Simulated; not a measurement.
# I_S in SrAl2S4 (Cccm), charge 0, part 2 of 2

One charge state (0) of a substitutional impurity in SrAl2S4 (Cccm), run in a cell of 56 host atoms with 1 S taken out and 1 I put in.

Plane-wave PAW DFT, PBEsol; relaxation and single points of a defect supercell.

So far: The starting structure; Relaxation, PBEsol.

**3. Single point**

Level of this step: plane-wave PAW DFT, PBEsol; single point of a neutral defect supercell on the structure relaxed with PBEsol.

This run also reports how far each state near the gap is spread, and the spin density at the nuclei.

q0_M1.point/input.yaml

```yaml
crystal:
  checkpoint: "../q0_M1.relax_smeared.run"
  host: checkpoint
basis:
  ecutwfc: 420
  xc_grid: 2
hamiltonian:
  xc: pbesol
kpoints:
  mp_grid: { grid: [1, 1, 1] }
magnetization:
  spin_polarized: true
  initial_magnetization: 1
  spin_locking: { lock_magnetization: hard }
scf:
  occupations: { method: fermi_dirac, width: 0.01 }
  max_iter: 80
output:
  forces: true
  eigenvalues: true
  charged_corrections:
    epsilon: [5.15, 4.65, 4.64]
    static_epsilon: [9.32, 8.46, 7.92]
    defect_position: [0.323636, 0.676364, 0.591067]
  eigenstates: { localisation: true }
  populations: true
  efg: {}
  band_densities: [{ bands: [v1, v1] }, { bands: [c1, c1] }]
  write_density: true
  write_potential: true
  volumetric_format: npy
checkpoint:
  read: "../q0_M1.relax_smeared.run"
  write: "../q0_M1.point.run"
  compress: false
  write_wavefunctions: false
  write_every: 100000
```

The run is started by

```bash
dft run input.yaml --threads 4 --pin off --max-ram 7536MiB --backend cpu --events-out ev --progress --plain --runs-dir out
```

Numbers of over 12 decimals in the logs are rounded to 6 here.

Log:

```text
[...]
crystal.checkpoint: the structure is that of <dir>, a `relax` run, at its step 16: its result, under pbesol at a charge of 0 e; 56 atoms read, 0 with a starting moment; crystal.structure_sha256 for this input is
Sr, I: output.efg is read without spin–orbit coupling, which moves field gradients at and beside such atoms by some per cent and up to a factor of two; PAW files take it under magnetization.noncollinear and magnetization.spin_orbit
[...]
Crystal: 56 atoms, lattice volume = 1277.713 Å³
Basis set: ecut = 420 eV, 24919 PW (Γ), exchange–correlation on 200×162×160 points (8 copies of the dense FFT grid, shifted against one another)
Bands: 222, of which v1, the nominal top of the filled ones, is band 166 counted from 1 (165 counted from 0)
Symmetry: 1 space group operations
[...]
k-points: 1
[...]
Starting moments: Σ|m| = 1 μB on 56 of 56 sites; this step starts from the density that it was given
[...]
SCF iter   1: F=—  HF=-71273.584022 eV  |F-HF|=—  |Δ(HF+E_count)|=         —  Δρ=6.01e-7 (↑6.01e-7 ↓5.59e-7)  dr2=1.81e-8  dr2_m=2.43e-10  M=1.000 μB ∫|m|=1.074 μB  β_m=0.30  ethr=1.73e-11  ⟨swp⟩=5.5  Hψ=1117  notcnv=0
[...]
SCF iter   2: F=-71273.584022 eV  HF=-71273.584022 eV  |F-HF|=6.84e-9  |Δ(HF+E_count)|=   4.16e-9  Δρ=4.54e-7 (↑4.54e-7 ↓4.23e-7)  dr2=1.09e-8  dr2_m=1.36e-10  M=1.000 μB ∫|m|=1.074 μB  ethr=5.47e-12  ⟨swp⟩=8.0  Hψ=2248  notcnv=0
SCF 1 converged in 2 iterations: F = -71273.584022 eV  dr2 = 1.09e-8
[...]
SCF converged after 2 iterations
Magnetization: 1.0000 μB (166.0000 up, 165.0000 down)
Absolute magnetization: 1.0741 μB (∫|ρ↑−ρ↓|, with the PAW one-centre terms)
[...]
Per-site moments (μB) at R_I (Å): [(0.00200917, 1.252757), (0.023944, 1.260546), (0.00102116, 1.251040), [... 53 left out ...]
Free energy (F): -71273.584022 eV
[...]
Internal energy: -71273.584022 eV  (E = F + TS)
E sigma→0 (E₀):  -71273.584022 eV
Fermi energy:    7.866961 (↑ 8.000344, ↓ 6.407752) eV
[...]
--- Forces (eV/Å), atoms counted from 1 ---
  atom   1  Sr    -0.00155584    -0.00179168    -0.00027096
  atom   2  Sr     0.00224212     0.00221186     0.00166889
  [... 3 atoms left out ...]
  atom   6  Sr     0.00405903     0.00330973    -0.00403205
  [... 3 atoms left out ...]
  atom  10  Al     0.00630474    -0.00713883     0.00175353
  [... 1 atom left out ...]
  atom  12  Al    -0.00172373     0.00323606     0.00004376
  atom  13  Al    -0.00635072    -0.00672593     0.00122692
  [... 12 atoms left out ...]
  atom  26  I     -0.00140540     0.00381555     0.00055376
  [... 2 atoms left out ...]
  atom  29  S      0.00096599     0.00075941    -0.00075855
  atom  30  S     -0.00229585    -0.00037301    -0.00104819
  atom  31  S      0.00283831     0.00009814     0.00097219
  [... 24 atoms left out ...]
  atom  56  S     -0.00272708     0.00086636     0.00034493
  max |Σ_I F_I| component: 4.01e-5 eV/Å
--- PAW observables at the nuclei: V_zz in 10²¹ V/m², potentials from the cell's mean, atoms counted from 1 ---
  [... 2 lines on atoms farther from the defect left out ...]
  atom   2  Sr V_zz =    +3.883367   η = 0.2443   by run symmetry: allowed
            electrostatic potential = -5506.354555 V   contact ρ = 400379.857759 e/Å³   contact ρ_s (e/Å³): all electrons +0.199850, valence +0.197579
  [... 6 lines on atoms farther from the defect left out ...]
  atom   6  Sr V_zz =    +3.671928   η = 0.4060   by run symmetry: allowed
[...]
atom  10  Al V_zz =    +2.063224   η = 0.3905   by run symmetry: allowed
[...]
atom  12  Al V_zz =    -1.364190   η = 0.1633   by run symmetry: allowed
[...]
atom  13  Al V_zz =    +2.547679   η = 0.4737   by run symmetry: allowed
[...]
atom  26  I  V_zz =   +27.425345   η = 0.2290   by run symmetry: allowed
[...]
atom  29  S  V_zz =    -6.287947   η = 0.3907   by run symmetry: allowed
[...]
atom  30  S  V_zz =    -5.053407   η = 0.5286   by run symmetry: allowed
[...]
atom  31  S  V_zz =    -4.722151   η = 0.8741   by run symmetry: allowed
[...]
atom  56  S  V_zz =    -5.604158   η = 0.1561   by run symmetry: allowed
[...]
--- Band table (eV) ---
[...]
--- Löwdin populations: 56 sites ---
  site symbol       q [e]    m [muB]
     0     Sr      8.3078     0.0002
     1     Sr      8.3099     0.0053
  [... 3 atoms left out ...]
     5     Sr      8.3241     0.0020
  [... 3 atoms left out ...]
     9     Al      2.7922     0.5253
  [... 1 atom left out ...]
    11     Al      2.4989     0.0153
    12     Al      2.5393     0.0115
  [... 12 atoms left out ...]
    25      I     17.0110     0.0717
  [... 2 atoms left out ...]
    28      S      6.5260     0.0311
    29      S      6.5888    -0.0009
    30      S      6.5950     0.0069
  [... 24 atoms left out ...]
    55      S      6.5760     0.0167
  spilling = 0.012372 (of n_electrons = 331.000000)
--- Band densities, each state counted as filled ---
  window                                       electrons  max residual (eV)  cut levels
  bands: [v1, v1]                    1.000000 + 1.000000             1.6e-5           0
  bands: [c1, c1]                    1.000000 + 1.000000             3.1e-5           0
```

Run time: 20 s. Hardware: 4 threads of Arm Neoverse V1, shared host; peak memory 2 GiB; 74 s of CPU time.

From eigenstates.tsv, first k-point; energies on the run's zero. The participation number counts the atoms that a state is spread over, of 56; bands count from 0.

```csv
spin,band,energy (eV),occupation,participation,largest share on,share
down,159,4.442,1.00,36.1,I26,0.06
down,160,4.485,1.00,31.2,S54,0.06
down,161,4.498,1.00,19.1,S44,0.08
down,162,4.554,1.00,23.0,S52,0.06
down,163,4.591,1.00,21.9,S39,0.07
down,164,4.650,1.00,17.7,S31,0.09
down,165,8.166,0.00,10.4,Al10,0.26
down,166,8.443,0.00,37.1,Sr3,0.07
down,167,8.502,0.00,40.2,Al13,0.07
down,168,8.579,0.00,37.6,Sr6,0.06
down,169,8.794,0.00,34.0,Al19,0.06
up,160,4.478,1.00,30.7,S54,0.06
up,161,4.487,1.00,19.1,S44,0.08
up,162,4.552,1.00,22.5,S52,0.06
up,163,4.589,1.00,21.7,S39,0.07
up,164,4.635,1.00,17.9,S56,0.09
up,165,7.568,1.00,6.6,Al10,0.33
up,166,8.432,0.00,37.1,Sr2,0.07
up,167,8.485,0.00,39.5,Al13,0.07
up,168,8.529,0.00,37.8,Sr6,0.07
up,169,8.769,0.00,43.1,Al19,0.05
up,170,8.805,0.00,36.0,Al12,0.05
```

Under PBEsol at the zone centre alone, the highest filled state is spin up, spread over 7 of 56 atoms, and the lowest empty one, 0.60 eV above it, is spin down, spread over 10 of 56 atoms.

Löwdin populations of the atoms near the centre, and their excess over far atoms of the same element, which can also hold differences between inequivalent host sites (the log counts sites from 0):

```csv
atom,distance from the centre (Å),electrons,excess
I26,0.66,17.011,-
Al10,2.37,2.792,0.334
Al13,2.52,2.539,0.082
Sr2,3.09,8.310,-0.005
S30,3.24,6.589,0.018
Sr6,3.28,8.324,0.010
S29,3.45,6.526,-0.044
S56,3.65,6.576,0.006
```

The largest moments in the atoms' spheres: Al10 0.14, S46 0.05, I26 0.05, S29 0.02, Sr2 0.02, S56 0.01 μB.

Contact couplings A = (2/3) μ0 ge μB gN μN ρs / (2S h), for each element's most abundant magnetic isotope:

```csv
atom,isotope,distance from the centre (Å),contact spin density (e/Å³),A (MHz)
Al10,27Al,2.37,6.26,1080.8
I26,127I,0.66,2.82,376.3
Al13,27Al,2.52,0.281,48.6
S46,33S,4.04,0.879,44.7
Al14,27Al,3.89,0.242,41.8
Al20,27Al,5.69,0.190,32.8
S29,33S,3.45,0.426,21.7
S31,33S,3.80,0.395,20.1
S25,33S,5.95,0.335,17.0
Al17,27Al,5.70,0.0856,14.8
```

Spin density in the ab plane at fractional z = 0.591, through the centre, with atoms of Sr and Al and I and S within 0.45 Å of it.

Values in e/Å³, 13 rows by 16 columns, each cell a mean:
```
0.00 0.00 0.02 0.03 0.01 0.00 0.00 0.00 0.00 0.00 0.00 0.00 0.00 0.00 0.00 0.00
0.00 0.00 0.03 0.11 0.04 0.01 0.00 0.00 0.00 0.00 0.00 0.00 0.00 0.00 0.00 0.00
0.00 0.00 0.02 0.07 0.05 0.01 0.00 0.00 0.00 0.00 0.00 0.00 0.00 0.00 0.00 0.00
0.00 0.00 0.00 0.00 0.00 0.00 0.00 0.00 0.00 0.00 0.00 0.00 0.00 0.00 0.00 0.00
0.00 0.00 0.00 0.00 0.01 0.01 0.01 0.00 0.00 0.00 0.00 0.00 0.00 0.00 0.00 0.00
0.00 0.00 0.00 0.00 0.00 0.00 0.01 0.00 0.00 0.00 0.00 0.00 0.00 0.00 0.00 0.00
0.00 0.00 0.00 0.00 0.00 0.00 0.02 0.02 0.01 0.00 0.00 0.00 0.00 0.00 0.00 0.00
0.00 0.00 0.00 0.00 0.00 0.00 0.01 0.01 0.01 0.00 0.00 0.00 0.00 0.00 0.00 0.00
0.00 0.00 0.00 0.00 0.00 0.00 0.00 0.00 0.00 0.00 0.00 0.00 0.00 0.00 0.00 0.00
0.00 0.00 0.00 0.00 0.00 0.00 0.00 0.00 0.00 0.00 0.00 0.00 0.00 0.00 0.00 0.00
0.00 0.00 0.00 0.00 0.00 0.00 0.00 0.00 0.00 0.00 0.00 0.00 0.00 0.00 0.00 0.00
0.00 0.01 0.01 0.00 0.00 0.00 0.00 0.00 0.00 0.00 0.00 0.00 0.00 0.00 0.00 0.00
0.00 0.00 0.00 0.00 0.00 0.00 0.00 0.00 0.00 0.00 0.00 0.00 0.00 0.00 0.00 0.00
```
Columns run along a (14.7 Å), rows up along b (12.0 Å). Atoms in or near the plane, at fractional coordinates: Sr at (0.36, 0.88), Sr at (0.87, 0.38), Al at (0.12, 0.90), Al at (0.62, 0.37), Al at (0.13, 0.37), Al at (0.63, 0.87), I at (0.37, 0.61), S at (0.83, 0.17), S at (0.34, 0.16), S at (0.84, 0.66).

Valence density in the ab plane at fractional z = 0.591, through the centre, with atoms of Sr and Al and I and S within 0.45 Å of it. It is the smooth field of the valence electrons, not physical close to the nuclei.

Ten steps, logarithmic in the rise over the least value, from '0' (0 e/Å³) to '9' (16 e/Å³), each cell a mean:
```
00111122110123331100001112222110000000000
01110011110124554310011111111100000000000
00111001111013566531011111011100000000000
00011111111101356652101111101110000000000
00000111111110124443100011111222110000000
00000001111111111221100000011233332100000
00000000012233211000000000001134444310000
01111000012345542100011111000123433431000
01233210001358986310012232210012343443100
01233332100136998531011334321001134443210
00123433100013577632101234432100012222110
00112333210001234432111123333210011111100
00111222110000011221111112222111123321000
11111111110000000000011111121110135554200
01111101110000000000001110011100024566521
01111111111000000000000111001111012456542
10011111222210000000000011111222211134442
10000011223332100000000000011233332111221
11110000123444321000000000001124444321000
11222100012443342100011111000013432432100
01233321001244343210012233210001343443100
01233332100123443210011334321000123443210
00123332110011222210001234432100001222110
00112222110011111100000123332100000000000
```
Columns run along a (14.7 Å), rows up along b (12.0 Å). Atoms in or near the plane, at fractional coordinates: Sr at (0.36, 0.88), Sr at (0.87, 0.38), Al at (0.12, 0.90), Al at (0.62, 0.37), Al at (0.13, 0.37), Al at (0.63, 0.87), I at (0.37, 0.61), S at (0.83, 0.17), S at (0.34, 0.16), S at (0.84, 0.66).

Electrostatic potential energy in the ab plane at fractional z = 0.591, through the centre, with atoms of Sr and Al and I and S within 0.45 Å of it. With pseudopotentials it is smooth inside the atoms' cores, unlike the true potential.

Ten even steps from '0' (-32 eV) to '9' (10 eV), each cell a mean:
```
98654578999875467899998877888999999999999
99755656899862002689998754568999999999999
99865675689974000058999855555899999999999
99987554579997400016899975554589999999999
99999876679999863226899998654578999999999
99999998888999988777899999887776679999999
99999999998766789988999999999884013799999
99999999998544457999999999999996011169999
99887899999647975689999878999999510027999
99875579999865998469999854589999974237999
99986457999986467458999973358999998888999
99998767899999865457999987567999888899999
99887788999999998888998777888998865568999
99865567999999999999998644578999851013789
99875555689999999999998755656899872000268
89986555479999999999999865664689986200037
89998754568999999999999997544578998752136
89999987777678999999999999877776668987777
99999999986201589999999999999884002689988
99989999998301038999999999999996111058999
99876789999830005899999877999999620017999
99975578999986325899999754589999985336999
99987668999999888999999874358999999988999
98877888999888889999999987668999999999999
```
Columns run along a (14.7 Å; values clipped at the 3rd and 97th percentile), rows up along b (12.0 Å). Atoms in or near the plane, at fractional coordinates: Sr at (0.36, 0.88), Sr at (0.87, 0.38), Al at (0.12, 0.90), Al at (0.62, 0.37), Al at (0.13, 0.37), Al at (0.63, 0.87), I at (0.37, 0.61), S at (0.83, 0.17), S at (0.34, 0.16), S at (0.84, 0.66).

From the caveats of place-levels on the PBEsol run of this state at the zone centre alone, each cut to its opening words:

- charge 0 (1 μB): its only k-point is the zone centre, where a defect's energies can be off by tenths of an eV or more
- charge 0 (1 μB): its displacements don't fall off away from the defect: farther atoms stand 0.041 Å off the host's places
- charge 0 (1 μB): flagged: stability check not made

**4. Summary of results**

```
charge                                                                 : 0
total moment                                                           : 1.00 μB, locked in the input
energy gained in the first finished relaxation of this state as set up : 2.69 eV, from the randomly displaced start
largest displacement from the ideal sites                              : 0.66 Å
neighbours of I26                                                      : Al 2.57, Al 2.99, Sr 3.22, S 3.23, Al 3.26, S 3.46, Sr 3.49, S 3.50 Å
move of I26 off its site                                               : 0.66 Å
highest filled state at the first k-point                              : spin up, spread over 7 of 56 atoms
lowest empty state at the first k-point                                : 0.60 eV above it, spin down, spread over 10 of 56 atoms
largest contact hyperfine coupling                                     : 1081 MHz (27Al, Al10)
```

**Reading.** At charge 0 the cell relaxes by 2.69 eV from its start (a figure that depends in part on that start) in its first finished relaxation; after the last one (PBEsol) atoms stand up to 0.66 Å from the ideal sites; at the first k-point the highest filled state is spread over 7 of 56 atoms and the lowest empty one lies 0.60 eV above it. place-levels (PBEsol) holds charge 0 at 1 μB. The energy fell by 2.694 eV from the randomly displaced start; against the sites as typed, I26 ends farthest off, by 0.66 Å, once the mean shift is taken out. I26 ends 0.66 Å from where it was put, so the defect's name tells the start alone. What this leaves open: sampling at the zone centre alone can move energies of charged and open-shell states by tenths of an eV or more in cells of this size; PBEsol makes the gap too small and tends to spread out bound carriers; spin–orbit coupling, which can matter with heavy atoms, is left out.

[Logs are printed without paths, hosts, clocks, repeated set-up lines and the standing remarks that a program may print on its own settings, such as how far it seeks lower states.]

[Hosts, paths, dates, database ids (printed as entryN), source tags and the programs' standing remarks are cut or masked in the printed files.]

[A defect's name tells the site on which it was built; relaxed atoms can leave that site.]

[For some hosts the program warned that the k-mesh of the response run may be too coarse for force constants and the static dielectric constant; such warnings are not shown here.]
